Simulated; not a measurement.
# ThSiO4 (I4_1/amd) (48 atoms): geometry optimisation

Aim: bring ThSiO4 (I4_1/amd) (48 atoms) to a nearby minimum of the energy and see what moves.

Method: Kohn-Sham DFT, PBE, norm-conserving pseudopotentials, plane waves.

## Step 1: The structure

The cell holds 48 atoms: 8 Th, 8 Si and 32 O. Cell: a = 7.148 Å, b = 7.148 Å, c = 12.618 Å, α = 90.0°, β = 90.0°, γ = 90.0°. It derives from ThSiO4 (I4_1/amd), repeated 1×1×2. ThSiO4, space group I4_1/amd, structure from the Crystallography Open Database, 1 x 1 x 2 conventional cells; every coordinate displaced by a Gaussian of 0.02 Å.

What the set-up can't give: No spin–orbit coupling is included, so levels derived from the heavy atoms are approximate.

## Step 2: Single point at the start

The forces at the start show how far the geometry lies from a minimum of this functional.

input.yaml

```yaml
crystal:
  lattice:
    - [7.148, 0.0, 0.0]
    - [0.0, 7.148, 0.0]
    - [0.0, 0.0, 12.618]
  atoms:
    - { symbol: Th, position: [0.99762, 0.99814, 0.99982] }
    - { symbol: Th, position: [0.50182, 0.50605, 0.24893] }
    - { symbol: Th, position: [0.99349, 0.50262, 0.12433] }
    - { symbol: Th, position: [0.49936, 0.00092, 0.37092] }
    - { symbol: Si, position: [0.99668, 0.9966, 0.25198] }
    - { symbol: Si, position: [0.49858, 0.49919, 0.99888] }
    - { symbol: Si, position: [0.99657, 0.50047, 0.37286] }
    - { symbol: Si, position: [0.50115, 0.00035, 0.12332] }
    - { symbol: O, position: [4.0e-05, 0.16655, 0.17811] }
    - { symbol: O, position: [0.49794, 0.33064, 0.42975] }
    - { symbol: O, position: [0.82688, 0.49668, 0.3034] }
    - { symbol: O, position: [0.66937, 0.00343, 0.05631] }
    - { symbol: O, position: [0.49854, 0.17056, 0.19495] }
    - { symbol: O, position: [0.00096, 0.33411, 0.44507] }
    - { symbol: O, position: [0.67188, 0.49958, 0.0689] }
    - { symbol: O, position: [0.82642, 0.00371, 0.32375] }
    - { symbol: O, position: [0.16532, 0.00245, 0.32357] }
    - { symbol: O, position: [0.33189, 0.4985, 0.07154] }
    - { symbol: O, position: [0.33039, 0.99896, 0.0521] }
    - { symbol: O, position: [0.16722, 0.49945, 0.30327] }
    - { symbol: O, position: [0.50219, 0.67579, 0.42854] }
    - { symbol: O, position: [0.00279, 0.83309, 0.17859] }
    - { symbol: O, position: [0.00257, 0.66829, 0.4461] }
    - { symbol: O, position: [0.49979, 0.83087, 0.19344] }
    - { symbol: Th, position: [0.99986, 0.9976, 0.50288] }
    - { symbol: Th, position: [0.50205, 0.49634, 0.7506] }
    - { symbol: Th, position: [0.99631, 0.49968, 0.62353] }
    - { symbol: Th, position: [0.49819, 0.0006, 0.8772] }
    - { symbol: Si, position: [0.00102, 0.99821, 0.75111] }
    - { symbol: Si, position: [0.50037, 0.49822, 0.50032] }
    - { symbol: Si, position: [0.00086, 0.50065, 0.87543] }
    - { symbol: Si, position: [0.49944, 0.99557, 0.62559] }
    - { symbol: O, position: [0.00135, 0.17094, 0.68057] }
    - { symbol: O, position: [0.49915, 0.33095, 0.92804] }
    - { symbol: O, position: [0.8312, 0.50127, 0.80212] }
    - { symbol: O, position: [0.67017, 0.99708, 0.55217] }
    - { symbol: O, position: [0.4991, 0.1678, 0.69657] }
    - { symbol: O, position: [0.99477, 0.33116, 0.94721] }
    - { symbol: O, position: [0.67042, 0.50296, 0.57336] }
    - { symbol: O, position: [0.83165, 4.0e-05, 0.82443] }
    - { symbol: O, position: [0.16626, 0.99966, 0.82303] }
    - { symbol: O, position: [0.3342, 0.50094, 0.57388] }
    - { symbol: O, position: [0.32631, 0.99499, 0.5534] }
    - { symbol: O, position: [0.1711, 0.49787, 0.80063] }
    - { symbol: O, position: [0.50047, 0.67184, 0.92897] }
    - { symbol: O, position: [0.99642, 0.832, 0.6752] }
    - { symbol: O, position: [0.9989, 0.66569, 0.9461] }
    - { symbol: O, position: [0.50195, 0.8273, 0.69637] }
kpoints:
  mp_grid: { grid: [2, 2, 1] }
hamiltonian:
  xc: pbe
  pseudopotentials: { kind: nc, accuracy: standard }
scf:
  occupations: { method: fixed }
output:
  forces: true
```

The run is started by

```
$ dft run input.yaml --threads 8 --pin off --max-ram 15872MiB --backend cpu --events-out ev --progress --plain --runs-dir out
```

Numbers of over 12 decimals in the logs are rounded to 6 here.

The program printed:

```text
Engine: dft, aarch64-unknown-linux-gnu
Pseudopotentials: kind: nc
Pseudopotential: Th, nc, valence charge 22, recommended cutoff 950 eV (normal), Th.nc.paw
Pseudopotential: Si, nc, valence charge 4, recommended cutoff 489.804952 eV (normal), Si.nc.paw (PseudoDojo's, or run here from an input of PseudoDojo's; its table is named by hamiltonian.pseudopotentials.accuracy)
Pseudopotential: O, nc, valence charge 6, recommended cutoff 1142.878222 eV (normal), O.nc.paw (PseudoDojo's, or run here from an input of PseudoDojo's; its table is named by hamiltonian.pseudopotentials.accuracy)
[... 5 lines on functional and potentials left out ...]
Crystal: 48 atoms, lattice volume = 644.703 Å³
Basis set: ecut = 1142.878222 eV, 56565 PW (Γ), exchange–correlation on 160×160×288 points (8 copies of the dense FFT grid, shifted against one another)
Bands: 248, of which v1, the nominal top of the filled ones, is band 200 counted from 1 (199 counted from 0)
Symmetry: 1 space group operations
Space group: P1 (ITA 1), of the structure as read, at distance tolerance 8.6e-5 Å
k-points: 4
[... 3 lines on functional and potentials left out ...]
Initial density: superposition of atomic densities (chi_scale 0.1, normalization cell, long waves kept (reshape's long-wave potential 0.05 eV rms))
Initial wavefunctions: pseudopotential atomic-orbital guess
Functional: x = pbe(κ = 0.804, μ = 0.219515), c = pbe(β = 0.066725)
SCF iter   1: F=—  HF=-53189.450093 eV  |F-HF|=—  |Δ(HF+E_count)|=         —  Δρ=1.11e-1  dr2=1.43e2  ethr=3.10e-3  ⟨swp⟩=5.0  Hψ=3710  notcnv=0  defer=126
preconditioner: auto → Resta (q_TF=auto, 2.520 Å⁻¹)  ε∞=8.2  [insulator: Δε(μ)=0.593 eV  Ē_g=9.477 eV  n_scr=170 (ndim 8)  ℏωp=25.5 eV  f_vac=0.000  ε∞_Penn≈8.2]
SCF iter   2: F=—  HF=-53164.724964 eV  |F-HF|=—  |Δ(HF+E_count)|=    2.47e1  Δρ=5.60e-2  dr2=2.13e1  ethr=3.10e-3  ⟨swp⟩=7.0  Hψ=2386  notcnv=0  defer=158
SCF iter   3: F=—  HF=-53159.495222 eV  |F-HF|=—  |Δ(HF+E_count)|=    5.23e0  Δρ=2.55e-2  dr2=4.65e0  ethr=3.10e-3  ⟨swp⟩=2.5  Hψ=1603  notcnv=0  defer=174
SCF iter   4: F=—  HF=-53158.783582 eV  |F-HF|=—  |Δ(HF+E_count)|=   7.12e-1  Δρ=1.07e-2  dr2=1.05e0  ethr=1.16e-3  ⟨swp⟩=4.0  Hψ=1119  notcnv=0  defer=174
SCF iter   5: F=—  HF=-53158.766278 eV  |F-HF|=—  |Δ(HF+E_count)|=   1.73e-2  Δρ=2.85e-3  dr2=4.91e-2  ethr=2.63e-4  ⟨swp⟩=5.8  Hψ=1384  notcnv=0  defer=183
SCF iter   6: F=—  HF=-53158.807115 eV  |F-HF|=—  |Δ(HF+E_count)|=   4.08e-2  Δρ=1.01e-3  dr2=4.77e-3  ethr=1.23e-5  ⟨swp⟩=3.5  Hψ=1761  notcnv=0  defer=184
SCF iter   7: F=—  HF=-53158.809100 eV  |F-HF|=—  |Δ(HF+E_count)|=   1.98e-3  Δρ=5.33e-4  dr2=1.70e-3  ethr=1.19e-6  ⟨swp⟩=3.5  Hψ=1734  notcnv=0  defer=184
SCF iter   8: F=—  HF=-53158.809201 eV  |F-HF|=—  |Δ(HF+E_count)|=   1.01e-4  Δρ=1.95e-4  dr2=3.28e-4  ethr=4.24e-7  ⟨swp⟩=2.0  Hψ=1501  notcnv=0  defer=184
SCF iter   9: F=—  HF=-53158.809286 eV  |F-HF|=—  |Δ(HF+E_count)|=   8.50e-5  Δρ=4.14e-5  dr2=6.36e-6  ethr=8.19e-8  ⟨swp⟩=2.0  Hψ=1538  notcnv=0  defer=184
SCF iter  10: F=—  HF=-53158.809871 eV  |F-HF|=—  |Δ(HF+E_count)|=   5.85e-4  Δρ=2.07e-5  dr2=2.51e-6  ethr=1.59e-9  ⟨swp⟩=4.0  Hψ=2215  notcnv=0  defer=181
SCF iter  11: F=—  HF=-53158.809872 eV  |F-HF|=—  |Δ(HF+E_count)|=   4.45e-7  Δρ=1.20e-5  dr2=6.43e-7  ethr=6.28e-10  ⟨swp⟩=2.0  Hψ=1459  notcnv=0  defer=181
SCF iter  12: F=-53158.809872 eV  HF=-53158.809872 eV  |F-HF|=9.41e-9  |Δ(HF+E_count)|=   2.82e-8  Δρ=2.50e-6  dr2=5.79e-8  ethr=2.50e-11  ⟨swp⟩=6.2  Hψ=4972  notcnv=0
SCF 1 converged in 12 iterations: F = -53158.809872 eV  dr2 = 5.79e-8
SCF converged after 12 iterations
Free energy (F): -53158.809872 eV
Harris-Foulkes:  -53158.809872 eV  (|F-HF|=9.41e-9)
Internal energy: -53158.809872 eV  (E = F + TS)
E sigma→0 (E₀):  -53158.809872 eV
Fermi energy:    9.250082 eV
--- Per-component energies (eV) ---
  E_band       = -5839.612984
  E_kinetic    = 23637.238480
  E_local      = -42465.098777  (includes V_loc(G=0)·N_el)
  E_nonlocal   = -5269.515537
  E_hartree    = 13444.856818
  E_xc         = -7993.536314
  E_vxc        = -8631.959931  (∫ρ·V_xc dr)
  E_ewald      = -34512.754543
  E_smearing   = -0.000000  (= −TS)
  E_closure    = 0.000000  (closes the sum)
  Σ components = -53158.809872   (vs F -53158.809872, Δ=0.00e0)
--- Forces (eV/Å), atoms counted from 1 ---
  atom   1  Th     0.13087526     0.49247018     0.24123515
  atom   2  Th    -0.61532662    -0.43129885     0.16932820
  atom   3  Th     0.53912107    -0.67083212     0.03444038
  atom   4  Th    -0.14983873     0.14467654     0.80537401
  atom   5  Si    -0.30958882     1.91404502     0.13679474
  atom   6  Si     0.41538544     0.83997705     0.40261557
  atom   7  Si     0.64843898     0.48968978     0.86974993
  atom   8  Si    -2.15137509     0.89751748     1.10764056
  atom   9  O     -0.12592922     5.23403676    -4.83855332
  atom  10  O      0.07025050    -6.15465473    -5.85508543
  atom  11  O     -6.39921227     0.19613149    -5.76539093
  atom  12  O      7.74447556    -0.02150093    -6.80882317
  atom  13  O     -0.11148487     5.49838895     5.23435335
  atom  14  O     -0.09564391    -6.48407599     5.91943138
[...]
atom  47  O      0.08409763     7.40886777     6.34728976
  atom  48  O      0.01242095    -6.01786449     5.73781450
  max |Σ_I F_I| component: 5.64e-5 eV/Å
```

Run time: 31 s. Hardware: 8 threads of Arm Neoverse V2, shared host; peak memory 11 GiB.

Numbers from this run:

- free energy: -53158.8099 eV
- free energy per atom: -1107.4752 eV/atom
- SCF cycles: 12
- r.m.s. force component: 3.708 eV/Å
- longest force: 10.31 eV/Å
- Fermi energy: 9.25 eV

The r.m.s. force component of 3.7 eV/Å sets the starting point.

Length of the force by element:

```
element  coordination  atoms  mean length of the force (eV/Å)  spread  least   most
      O           all     32                             7.72    1.05   5.49   10.3
     Si           all      8                             2.01   0.653   1.02   3.11
     Th           all      8                            0.617   0.173  0.354  0.861
```

## Step 3: Relaxation

With the cell held, the atoms are moved downhill towards a nearby minimum.

input.yaml, as its differences from that of step 2:

```diff
@@ -16 +16,4 @@
   forces: true
+relax:
+  f_tol: 0.03
+  max_steps: 60
```

The program printed:

```text
[...]
Crystal: 48 atoms, lattice volume = 644.703 Å³
Basis set: ecut = 1142.878222 eV, 56565 PW (Γ), exchange–correlation on 160×160×288 points (8 copies of the dense FFT grid, shifted against one another)
Bands: 248, of which v1, the nominal top of the filled ones, is band 200 counted from 1 (199 counted from 0)
Symmetry: 1 space group operations
[...]
k-points: 4
[...]
SCF iter   1: F=—  HF=-53189.450094 eV  |F-HF|=—  |Δ(HF+E_count)|=         —  Δρ=1.11e-1  dr2=1.43e2  ethr=3.10e-3  ⟨swp⟩=5.0  Hψ=3710  notcnv=0  defer=126
[...]
SCF iter   9: F=-53158.809869 eV  HF=-53158.809865 eV  |F-HF|=3.25e-6  |Δ(HF+E_count)|=   9.67e-5  Δρ=4.47e-5  dr2=8.44e-6  ethr=5.62e-9  ⟨swp⟩=7.2  Hψ=5641  notcnv=0
SCF 1 converged in 9 iterations: F = -53158.809869 eV  dr2 = 8.44e-6
relax step   1: F+E_penalty+E_count = -53158.80986864 eV  Δ(F+E_penalty+E_count) = +0.000e0 eV  max|allowed force component| = 7.745e0 eV/Å  Δτ_max = 0.0000 Å  (9 SCF iters, dr2 threshold 2.25e-5 eV, accepted)
[...]
relax step   2: F+E_penalty+E_count = -53170.00981040 eV  Δ(F+E_penalty+E_count) = -1.120e1 eV  max|allowed force component| = 3.505e0 eV/Å  Δτ_max = 0.1933 Å  (7 SCF iters, dr2 threshold 1.00e-4 eV, accepted)
[...]
relax step   3: F+E_penalty+E_count = -53174.70430261 eV  Δ(F+E_penalty+E_count) = -4.694e0 eV  max|allowed force component| = 2.662e-1 eV/Å  Δτ_max = 0.2000 Å  (7 SCF iters, dr2 threshold 1.00e-4 eV, accepted)
relax step   4: F+E_penalty+E_count = -53174.82064462 eV  Δ(F+E_penalty+E_count) = -1.163e-1 eV  max|allowed force component| = 1.382e-2 eV/Å  Δτ_max = 0.0837 Å  (7 SCF iters, dr2 threshold 4.43e-6 eV, accepted)
[...]
relax step   5: F+E_penalty+E_count = -53174.82064521 eV  Δ(F+E_penalty+E_count) = -5.949e-7 eV  max|allowed force component| = 1.373e-2 eV/Å  Δτ_max = 0.0000 Å  (3 SCF iters, accepted)
SCF converged after 3 iterations
Free energy (F): -53174.820645 eV
[...]
Internal energy: -53174.820645 eV  (E = F + TS)
E sigma→0 (E₀):  -53174.820645 eV
Fermi energy:    8.953736 eV
[...]
--- Forces (eV/Å), atoms counted from 1 ---
  atom   1  Th     0.00990417    -0.00277790    -0.00208212
  atom   2  Th    -0.00782009     0.00201264     0.00098564
  atom   3  Th    -0.00720829     0.00000460     0.00283931
  atom   4  Th     0.01114177     0.00216700     0.00234467
  atom   5  Si     0.00963976    -0.00058901     0.00738703
  atom   6  Si    -0.00936726     0.00172014    -0.00882590
  atom   7  Si    -0.00682649    -0.00039026     0.01084309
  atom   8  Si     0.01085424     0.00495191    -0.00467893
  atom   9  O      0.00552818    -0.00025482    -0.00084721
  atom  10  O     -0.00553426    -0.00060876    -0.00116670
  atom  11  O     -0.00649794    -0.00132704    -0.00433318
  atom  12  O      0.00399561     0.00270929     0.00126779
  atom  13  O      0.00724146     0.00109231    -0.00361700
  atom  14  O     -0.00674771    -0.00152685    -0.00308514
[...]
atom  47  O     -0.00686997     0.00117916     0.00219628
  atom  48  O      0.00541254     0.00031976    -0.00084523
  max |Σ_I F_I| component: 2.11e-5 eV/Å
--- Relaxed structure (5 steps of the walk, 5 accepted, 0 SCFs on fresh bases) ---
  F+E_penalty+E_count = -53174.82064521 eV   max|allowed force component| = 1.373e-2 eV/Å
  atoms:
    - { symbol: Th, position: [0.996964, 1.000248, 0.999931] }
    - { symbol: Th, position: [0.501819, 0.499498, 0.249944] }
    - { symbol: Th, position: [1.001847, 0.500253, 0.124934] }
    - { symbol: Th, position: [0.496794, -0.00045416, 0.374962] }
[...]
- { symbol: O, position: [0.497384, 0.822415, 0.708006] }
```

Run time: 1.9 min. Hardware: 8 threads; peak memory 11 GiB.

Step by step:

```
step  energy less that of the first step (eV)  largest force component (eV/Å)
   1                                   0.0000                          7.7445
   2                                 -11.1999                          3.5049
   3                                 -15.8944                          0.2662
   4                                 -16.0108                          0.0138
   5                                 -16.0108                          0.0137
```

The atoms that moved most (Å):

```
atom      dx      dy      dz  length
 O24  -0.018  -0.061   0.184   0.195
 O12   0.036  -0.028  -0.181   0.186
 O15   0.050   0.000   0.179   0.185
 O33  -0.028   0.047  -0.173   0.181
 O14   0.004  -0.078   0.163   0.181
 O10   0.024  -0.059  -0.163   0.175
 O47   0.018   0.084   0.150   0.173
 O13  -0.010   0.044   0.165   0.171
```

The relaxation changed the energy by -334 meV/atom, and atoms moved by 0.13 Å r.m.s., 0.20 Å at most.

## Step 4: Distances and neighbours after relaxation

Bonds before and after, by the cutoffs listed below:

```
pair  bonds before  bonds after  mean before (Å)  mean after (Å)  spread before (Å)  spread after (Å)
O-Si            32           32            1.512           1.644              0.018             0.000
O-Th            64           64            2.506           2.413              0.056             0.045
```

Density 6.68 g/cm³, 13.43 Å³ an atom.

Pair distribution functions g(r), in bins of 0.2 Å:

```
r (Å)  total   O-O   O-Si   O-Th  Si-Si  Si-Th  Th-Th
 1.60   2.70  0.00  12.15   0.00   0.00   0.00   0.00
 1.80   0.00  0.00   0.00   0.00   0.00   0.00   0.00
 2.00   0.00  0.00   0.00   0.00   0.00   0.00   0.00
 2.20   0.00  0.00   0.00   0.00   0.00   0.00   0.00
 2.40   2.43  0.00   0.00  10.95   0.00   0.00   0.00
 2.60   0.56  1.25   0.00   0.00   0.00   0.00   0.00
 2.80   1.37  3.08   0.00   0.00   0.00   0.00   0.00
 3.00   1.50  3.39   0.00   0.00   0.00   0.00   0.00
 3.20   0.35  0.00   0.00   0.00   0.00   6.35   0.00
 3.40   1.20  1.35   2.65   0.00   0.00   0.00   0.00
 3.60   0.54  1.22   0.00   0.00   0.00   0.00   0.00
 3.80   1.22  0.55   4.38   0.00   0.00   0.00   0.00
 4.00   0.93  0.00   0.00   0.00   8.35   8.35   8.35
 4.20   0.00  0.00   0.00   0.00   0.00   0.00   0.00
 4.40   2.22  1.64   1.72   5.00   0.00   0.00   0.00
 4.60   1.18  1.14   0.00   3.00   0.00   0.00   0.00
 4.80   1.44  1.16   2.85   1.35   0.00   0.00   0.00
 5.00   0.36  0.19   0.00   0.00   0.00   5.05   0.00
 5.20   1.30  1.78   0.00   2.31   0.00   0.00   0.00
 5.40   1.21  2.17   1.09   0.00   0.00   0.00   0.00
 5.60   0.23  0.00   1.05   0.00   0.00   0.00   0.00
 5.80   0.21  0.47   0.00   0.00   0.00   0.00   0.00
 6.00   2.60  1.81   3.56   0.87  10.90   3.65  10.90
 6.20   0.74  0.42   0.00   2.51   0.00   0.00   0.00
 6.40   1.05  1.38   1.58   0.00   1.60   0.00   1.60
 6.60   0.33  0.74   0.00   0.00   0.00   0.00   0.00
 6.80   1.07  1.37   0.68   1.40   0.00   0.00   0.00
 7.00   0.59  0.33   2.00   0.00   0.00   0.00   0.00
```

Bonds by pair of elements; cutoffs follow the first minimum of g(r), held within bounds set by covalent radii, and pairs that aren't listed don't count as bonded:

```
pair A-B  cutoff (Å)  bonds  mean length (Å)  spread (Å)  shortest (Å)  B about A  A about B
    O-Si        2.02     32             1.64           0          1.64          1          4
    O-Th        3.18     64             2.41       0.045          2.37          2          8
```

How many atoms have how many bonded neighbours:

```
element  mean   3  4  8
      O     3  32  0  0
     Si     4   0  8  0
     Th     8   0  0  8
```

Bond angles (no mean is given where the spread exceeds 20°):

```
  angle  count  mean (°)  spread (°)
 O-Th-O    224         -           -
Si-O-Th     64         -           -
 O-Si-O     48       110         6.2
Th-O-Th     32       108           0
```

Oxygen atoms by the number of network formers (Si, P, Ge, B, Al, As, Ga) bound to them:

```
network formers bound to O  O atoms  per cent
                         0        0         0
                         1       32       100
```

Network units: each former by its oxygen neighbours and how many of them bridge to another former:

```
former  O neighbours  bridging O  atoms
    Si             4           0      8
```

With the cutoffs above, all O atoms have 3, all Si atoms have 4 and all Th atoms have 8 bonded neighbours. Counting bonds to Si alone, not to Th, 0 % of the oxygens join two of these atoms and 100 % one. The commonest Si unit has 4 oxygens, 0 of them shared with other formers (8 of 8 atoms).

(Continued in part 2 of 2.)

[Logs are printed without paths, hosts, clocks, repeated set-up lines and the standing remarks that a program may print on its own settings, such as how far it seeks lower states.]

[Hosts, paths, dates, database ids (printed as entryN), source tags and the programs' standing remarks are cut or masked in the printed files.]
